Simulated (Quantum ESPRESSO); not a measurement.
# Carriers in MgS, part 2 of 7

Wanted: the gap, valleys, effective masses and constant-relaxation-time transport of MgS.

Quantum ESPRESSO 7.5; DFT LDA, scalar-relativistic, plane waves, GBRV ultrasoft pseudopotentials.

So far, gap on the ground-state mesh (eV): step 2 (a first look on a coarse mesh) 3.15.

**3. Relaxing the structure**

Gaps and masses hang on the geometry, which is therefore relaxed at this level first.

The input, relax.in:

```
 &control
    calculation='vc-relax',
    prefix='x',
    outdir='./tmp',
    pseudo_dir='./pseudo',
    tprnfor=.true.,
    tstress=.true.,
    forc_conv_thr=2.0d-05,
    etot_conv_thr=1.0d-07,
    nstep=40,
 /
 &system
    ibrav=0,
    nat=4,
    ntyp=2,
    ecutwfc=45.0,
    ecutrho=270.0,
    occupations='fixed',
    nbnd=18,
 /
 &electrons
    conv_thr=1.0d-11,
    mixing_beta=0.7,
    electron_maxstep=100,
 /
 &ions
 /
 &cell
    press_conv_thr=0.1,
 /
ATOMIC_SPECIES
 Mg     24.3050  Mg.upf
 S      32.0600  S.upf
CELL_PARAMETERS angstrom
     4.034621936    0.000000000    0.000000000
    -2.017310968    3.494085092    0.000000000
     0.000000000    0.000000000    6.432294000
ATOMIC_POSITIONS crystal
 Mg     0.666666667   0.333333333   0.495755000
 Mg     0.333333333   0.666666667   0.995755000
 S      0.333333333   0.666666667   0.379244000
 S      0.666666667   0.333333333   0.879244000
K_POINTS automatic
 6 6 4 0 0 0
```

Command:

```console
> OMP_NUM_THREADS=1 mpirun -n 4 pw.x -nk 4 -in relax.in > relax.out
```

Log:

```text
[banner, memory and clock lines left out]
Program PWSCF v.7.5

     Message from routine setup:
     using ibrav=0 with symmetry is DISCOURAGED, use correct ibrav instead

     G-vector sticks info

     bravais-lattice index     =            0
     lattice parameter (alat)  =       7.6243  a.u.
     unit-cell volume          =     611.9259 (a.u.)^3
     number of atoms/cell      =            4
     number of atomic types    =            2
     number of electrons       =        32.00
     number of Kohn-Sham states=           18
     kinetic-energy cutoff     =      45.0000  Ry
     charge density cutoff     =     270.0000  Ry
     scf convergence threshold =      1.0E-11
     mixing beta               =       0.7000
     number of iterations used =            8  plain     mixing
     energy convergence thresh.=      1.0E-07
     force convergence thresh. =      2.0E-05
     press convergence thresh. =      1.0E-01
     Exchange-correlation=  SLA  PZ   NOGX NOGC
                           (   1   1   0   0   0   0   0)
     nstep                     =           40

     celldm(1)=   7.624330  celldm(2)=   0.000000  celldm(3)=   0.000000
     celldm(4)=   0.000000  celldm(5)=   0.000000  celldm(6)=   0.000000

     crystal axes: (cart. coord. in units of alat)
               a(1) = (   1.000000   0.000000   0.000000 )
               a(2) = (  -0.500000   0.866025   0.000000 )
               a(3) = (   0.000000   0.000000   1.594274 )

     reciprocal axes: (cart. coord. in units 2 pi/alat)
               b(1) = (  1.000000  0.577350 -0.000000 )
               b(2) = (  0.000000  1.154701  0.000000 )
               b(3) = (  0.000000 -0.000000  0.627245 )

     PseudoPot. # 1 for Mg read from file:
     ./pseudo/Mg.upf
     Pseudo is Ultrasoft, Zval = 10.0
     Using radial grid of  821 points,  7 beta functions with:
                l(1) =   0
                l(2) =   0
                l(3) =   0
                l(4) =   1
                l(5) =   1
                l(6) =   2
                l(7) =   2
     Q(r) pseudized with  8 coefficients,  rinner =    1.200   1.200   1.200
                                                       1.200   1.200

     PseudoPot. # 2 for S  read from file:
     ./pseudo/S.upf
     Pseudo is Ultrasoft + core correction, Zval =  6.0
     Using radial grid of  907 points,  6 beta functions with:
                l(1) =   0
                l(2) =   0
                l(3) =   1
                l(4) =   1
                l(5) =   2
                l(6) =   2
     Q(r) pseudized with  8 coefficients,  rinner =    1.300   1.300   1.300
                                                       1.300   1.300

     atomic species   valence    mass     pseudopotential
     Mg               10.00    24.30500     Mg( 1.00)
     S                 6.00    32.06000     S ( 1.00)

     12 Sym. Ops. (no inversion) found ( 6 have fractional translation)

   Cartesian axes

     site n.     atom                  positions (alat units)
         1        Mg     tau(   1) = (   0.5000000   0.2886751   0.7903694  )
         2        Mg     tau(   2) = (  -0.0000000   0.5773503   1.5875066  )
         3        S      tau(   3) = (  -0.0000000   0.5773503   0.6046190  )
         4        S      tau(   4) = (   0.5000000   0.2886751   1.4017561  )

     number of k points=    21
                       cart. coord. in units 2pi/alat
        k(    1) = (   0.0000000   0.0000000   0.0000000), wk =   0.0138889
        k(    2) = (   0.0000000   0.0000000   0.1568112), wk =   0.0277778
        k(    3) = (   0.0000000   0.0000000  -0.3136223), wk =   0.0138889
        k(    4) = (   0.0000000   0.1924501   0.0000000), wk =   0.0833333
        k(    5) = (   0.0000000   0.1924501   0.1568112), wk =   0.1666667
        k(    6) = (   0.0000000   0.1924501  -0.3136223), wk =   0.0833333
        k(    7) = (   0.0000000   0.3849002   0.0000000), wk =   0.0833333
        k(    8) = (   0.0000000   0.3849002   0.1568112), wk =   0.1666667
        k(    9) = (   0.0000000   0.3849002  -0.3136223), wk =   0.0833333
        k(   10) = (   0.0000000  -0.5773503   0.0000000), wk =   0.0416667
        k(   11) = (   0.0000000  -0.5773503   0.1568112), wk =   0.0833333
        k(   12) = (   0.0000000  -0.5773503  -0.3136223), wk =   0.0416667
        k(   13) = (   0.1666667   0.2886751   0.0000000), wk =   0.0833333
        k(   14) = (   0.1666667   0.2886751   0.1568112), wk =   0.1666667
        k(   15) = (   0.1666667   0.2886751  -0.3136223), wk =   0.0833333
        k(   16) = (   0.1666667   0.4811252   0.0000000), wk =   0.1666667
[...]
Dense  grid:    45795 G-vectors     FFT dimensions: (  40,  40,  64)

     Smooth grid:    24987 G-vectors     FFT dimensions: (  36,  36,  54)

     Initial potential from superposition of free atoms

     starting charge      31.3995, renormalised to      32.0000
     Starting wfcs are   18 randomized atomic wfcs

     per-process dynamical memory:    44.0 Mb

     Self-consistent Calculation

     iteration #  1     ecut=    45.00 Ry     beta= 0.70
     Davidson diagonalization with overlap
     ethr =  1.00E-02,  avg # of iterations =  5.5

     total energy              =    -298.58564471 Ry
     estimated scf accuracy    <       0.38296920 Ry

     iteration #  2     ecut=    45.00 Ry     beta= 0.70
     Davidson diagonalization with overlap
     ethr =  1.20E-03,  avg # of iterations =  2.4

     total energy              =    -298.71161168 Ry
     estimated scf accuracy    <       0.09128144 Ry

     iteration #  3     ecut=    45.00 Ry     beta= 0.70
     Davidson diagonalization with overlap
     ethr =  2.85E-04,  avg # of iterations =  2.4

     total energy              =    -298.72562264 Ry
     estimated scf accuracy    <       0.00256476 Ry

     iteration #  4     ecut=    45.00 Ry     beta= 0.70
     Davidson diagonalization with overlap
     ethr =  8.01E-06,  avg # of iterations = 10.0

     total energy              =    -298.72679803 Ry
     estimated scf accuracy    <       0.00122842 Ry

     iteration #  5     ecut=    45.00 Ry     beta= 0.70
     Davidson diagonalization with overlap
     ethr =  3.84E-06,  avg # of iterations =  2.7

     total energy              =    -298.72720218 Ry
     estimated scf accuracy    <       0.00031082 Ry

     iteration #  6     ecut=    45.00 Ry     beta= 0.70
     Davidson diagonalization with overlap
     ethr =  9.71E-07,  avg # of iterations =  2.0

     total energy              =    -298.72724119 Ry
     estimated scf accuracy    <       0.00001266 Ry

     iteration #  7     ecut=    45.00 Ry     beta= 0.70
[...]
l(3) =   1
                l(4) =   1
                l(5) =   2
                l(6) =   2
     Q(r) pseudized with  8 coefficients,  rinner =    1.300   1.300   1.300
[...]
atomic species   valence    mass     pseudopotential
     Mg               10.00    24.30500     Mg( 1.00)
     S                 6.00    32.06000     S ( 1.00)

     12 Sym. Ops. (no inversion) found ( 6 have fractional translation)

   Cartesian axes

     site n.     atom                  positions (alat units)
         1        Mg     tau(   1) = (   0.4937346   0.2850578   0.7822660  )
         2        Mg     tau(   2) = (  -0.0000000   0.5701156   1.5699843  )
         3        S      tau(   3) = (  -0.0000000   0.5701156   0.5962394  )
         4        S      tau(   4) = (   0.4937346   0.2850578   1.3839577  )

     number of k points=    21
                       cart. coord. in units 2pi/alat
[...]
k(   14) = (   0.1687816   0.2923384   0.1586862), wk =   0.1666667
        k(   15) = (   0.1687816   0.2923384  -0.3173724), wk =   0.0833333
        k(   16) = (   0.1687816   0.4872307   0.0000000), wk =   0.1666667
        k(   17) = (   0.1687816   0.4872307   0.1586862), wk =   0.3333333
        k(   18) = (   0.1687816   0.4872307  -0.3173724), wk =   0.1666667
        k(   19) = (   0.3375633   0.5846768   0.0000000), wk =   0.0277778
        k(   20) = (   0.3375633   0.5846768   0.1586862), wk =   0.0555556
        k(   21) = (   0.3375633   0.5846768  -0.3173724), wk =   0.0277778

     Dense  grid:    44151 G-vectors     FFT dimensions: (  40,  40,  64)

     Smooth grid:    24045 G-vectors     FFT dimensions: (  36,  36,  54)

     Initial potential from superposition of free atoms

     starting charge      31.3995, renormalised to      32.0000
     Starting wfcs are   18 randomized atomic wfcs

     per-process dynamical memory:    69.8 Mb

     Self-consistent Calculation

[...]
c_bands:  1 eigenvalues not converged
     c_bands:  1 eigenvalues not converged
[...]
total energy              =    -298.72886390 Ry
[...]
iteration #  7     ecut=    45.00 Ry     beta= 0.70
     Davidson diagonalization with overlap
     ethr =  4.44E-09,  avg # of iterations =  4.9

     total energy              =    -298.72886569 Ry
     estimated scf accuracy    <       0.00000136 Ry

     iteration #  8     ecut=    45.00 Ry     beta= 0.70
     Davidson diagonalization with overlap
     ethr =  4.25E-09,  avg # of iterations =  2.0

     total energy              =    -298.72886587 Ry
     estimated scf accuracy    <       0.00000004 Ry

     iteration #  9     ecut=    45.00 Ry     beta= 0.70
     Davidson diagonalization with overlap
     ethr =  1.30E-10,  avg # of iterations =  5.8

     total energy              =    -298.72886591 Ry
     estimated scf accuracy    <          5.8E-09 Ry

     iteration # 10     ecut=    45.00 Ry     beta= 0.70
     Davidson diagonalization with overlap
     ethr =  1.83E-11,  avg # of iterations =  2.6

     total energy              =    -298.72886591 Ry
     estimated scf accuracy    <          1.1E-09 Ry

     iteration # 11     ecut=    45.00 Ry     beta= 0.70
     Davidson diagonalization with overlap
     ethr =  3.47E-12,  avg # of iterations =  3.7

     total energy              =    -298.72886591 Ry
     estimated scf accuracy    <          1.7E-12 Ry

     iteration # 12     ecut=    45.00 Ry     beta= 0.70
     Davidson diagonalization with overlap
     ethr =  1.00E-13,  avg # of iterations =  5.0

     total energy              =    -298.72886591 Ry
     estimated scf accuracy    <          1.4E-11 Ry

     iteration # 13     ecut=    45.00 Ry     beta= 0.70
     Davidson diagonalization with overlap
     ethr =  1.00E-13,  avg # of iterations =  2.0

     total energy              =    -298.72886591 Ry
     estimated scf accuracy    <          2.8E-13 Ry

     iteration # 14     ecut=    45.00 Ry     beta= 0.70
     Davidson diagonalization with overlap
     ethr =  1.00E-13,  avg # of iterations =  1.0

     End of self-consistent calculation

          k = 0.0000 0.0000 0.0000 (  2941 PWs)   bands (ev):

[...]
k =-0.0000-0.0000 0.1587 (  2960 PWs)   bands (ev):

[...]
k = 0.0000 0.0000-0.3174 (  2978 PWs)   bands (ev):

[...]
k =-0.0000 0.1949 0.0000 (  2986 PWs)   bands (ev):

[...]
k =-0.0000 0.1949 0.1587 (  2995 PWs)   bands (ev):

[...]
k =-0.0000 0.1949-0.3174 (  2996 PWs)   bands (ev):

[...]
k =-0.0000 0.3898 0.0000 (  3014 PWs)   bands (ev):

[...]
k =-0.0000 0.3898 0.1587 (  3005 PWs)   bands (ev):

[...]
k =-0.0000 0.3898-0.3174 (  3006 PWs)   bands (ev):

[...]
k = 0.0000-0.5847-0.0000 (  3038 PWs)   bands (ev):

[...]
k = 0.0000-0.5847 0.1587 (  3020 PWs)   bands (ev):

[...]
k = 0.0000-0.5847-0.3174 (  3004 PWs)   bands (ev):

[...]
k = 0.1688 0.2923 0.0000 (  3000 PWs)   bands (ev):

[...]
k = 0.1688 0.2923 0.1587 (  3005 PWs)   bands (ev):

[...]
8.4922   9.0990

          k = 0.1688 0.2923-0.3174 (  3010 PWs)   bands (ev):

[...]
8.6676   8.6676

          k = 0.1688 0.4872 0.0000 (  3013 PWs)   bands (ev):

[...]
8.2412   8.8157

          k = 0.1688 0.4872 0.1587 (  3010 PWs)   bands (ev):

[...]
8.1186   8.9055

          k = 0.1688 0.4872-0.3174 (  3020 PWs)   bands (ev):

   -69.8540 -69.8540 -37.2963 -37.2963 -37.2941 -37.2941 -37.2934 -37.2934
    -7.3983  -7.3983   0.1496   0.1496   1.7019   1.7019   2.5799   2.5799
     8.3029   8.3029

          k = 0.3376 0.5847 0.0000 (  2994 PWs)   bands (ev):

   -69.8540 -69.8540 -37.2958 -37.2958 -37.2944 -37.2944 -37.2944 -37.2935
    -7.3357  -7.3357   0.5875   0.8223   0.8223   1.7917   1.7948   1.7948
     7.8094  10.1154

          k = 0.3376 0.5847 0.1587 (  3015 PWs)   bands (ev):

   -69.8540 -69.8540 -37.2961 -37.2961 -37.2943 -37.2941 -37.2941 -37.2936
    -7.3315  -7.3315   0.4872   0.4872   0.7250   1.5603   2.2918   2.2918
     8.3355   9.5318

          k = 0.3376 0.5847-0.3174 (  3024 PWs)   bands (ev):

   -69.8540 -69.8540 -37.2964 -37.2964 -37.2940 -37.2940 -37.2939 -37.2939
    -7.3273  -7.3273   0.2747   0.2747   1.0991   1.0991   2.6867   2.6867
     8.8814   8.8814

     highest occupied, lowest unoccupied level (ev):     3.2325    6.5810

!    total energy              =    -298.72886591 Ry
     estimated scf accuracy    <          1.5E-14 Ry

     The total energy is the sum of the following terms:
     one-electron contribution =    -227.29084047 Ry
     hartree contribution      =     114.49998667 Ry
     xc contribution           =     -49.89315999 Ry
     ewald contribution        =    -136.04485211 Ry

     convergence has been achieved in  14 iterations

     Forces acting on atoms (cartesian axes, Ry/au):

     atom    1 type  1   force =    -0.00000000    0.00000000    0.00000296
     atom    2 type  1   force =    -0.00000000   -0.00000000    0.00000296
     atom    3 type  2   force =     0.00000000    0.00000000   -0.00000296
     atom    4 type  2   force =    -0.00000000    0.00000000   -0.00000296

     Total force =     0.000006     Total SCF correction =     0.000000

     Computing stress (Cartesian axis) and pressure

          total   stress  (Ry/bohr**3)                   (kbar)     P=        0.05
   0.00000040  -0.00000000   0.00000000            0.06       -0.00        0.00
  -0.00000000   0.00000040   0.00000000           -0.00        0.06        0.00
   0.00000000   0.00000000   0.00000025            0.00        0.00        0.04

     XML data file, charge density, pseudopotentials, collected wavefunctions
```

The job ended after 99 s (4 MPI ranks of Arm Neoverse V1, shared host; peak memory 0.15 GiB).

Relaxation path:

```
step  energy less that of the first step (eV)  largest force (eV/Å)  volume (Å³)
   1                                   0.0000                0.0515        90.68
   2                                  -0.0114                0.0377        89.70
   3                                  -0.0214                0.0148        88.24
   4                                  -0.0230                0.0001        87.33
   5                                  -0.0230                0.0013        87.37
   6                                  -0.0230                0.0022        87.38
   7                                  -0.0230                0.0033        87.38
   8                                  -0.0230                0.0043        87.38
   9                                  -0.0230                0.0044        87.38
  10                                  -0.0230                0.0031        87.37
  11                                  -0.0230                0.0009        87.37
  12                                  -0.0230                0.0001        87.37
  13                                  -0.0219                0.0001        87.37
```

```
conventional cell, symmetrised  before  after  change
                         a (Å)   4.035  3.984  -1.3 %
                         b (Å)   4.035  3.984  -1.3 %
                         c (Å)   6.432  6.356  -1.2 %
              volume (Å³/atom)   22.67  21.84  -3.6 %
```

This step gave:

```yaml
free_energy: -4064.4133 eV
energy_per_atom: -1016.1033 eV
volume_per_atom: 21.84 Å³
pressure: 0.005333 GPa
gap_on_the_ground_state_mesh: 3.349 eV
```

The relaxation ends with a largest force of 7.6e-5 eV/Å.

(Part 2 of 7 ends here.)

[Launcher and loader lines and one remark on files are left out of these logs.]

[Logs are printed without paths, hosts, clocks, repeated set-up lines and the standing remarks that a program may print on its own settings, such as how far it seeks lower states.]

[Hosts, paths, dates, database ids (printed as entryN), source tags and the programs' standing remarks are cut or masked in the printed files.]
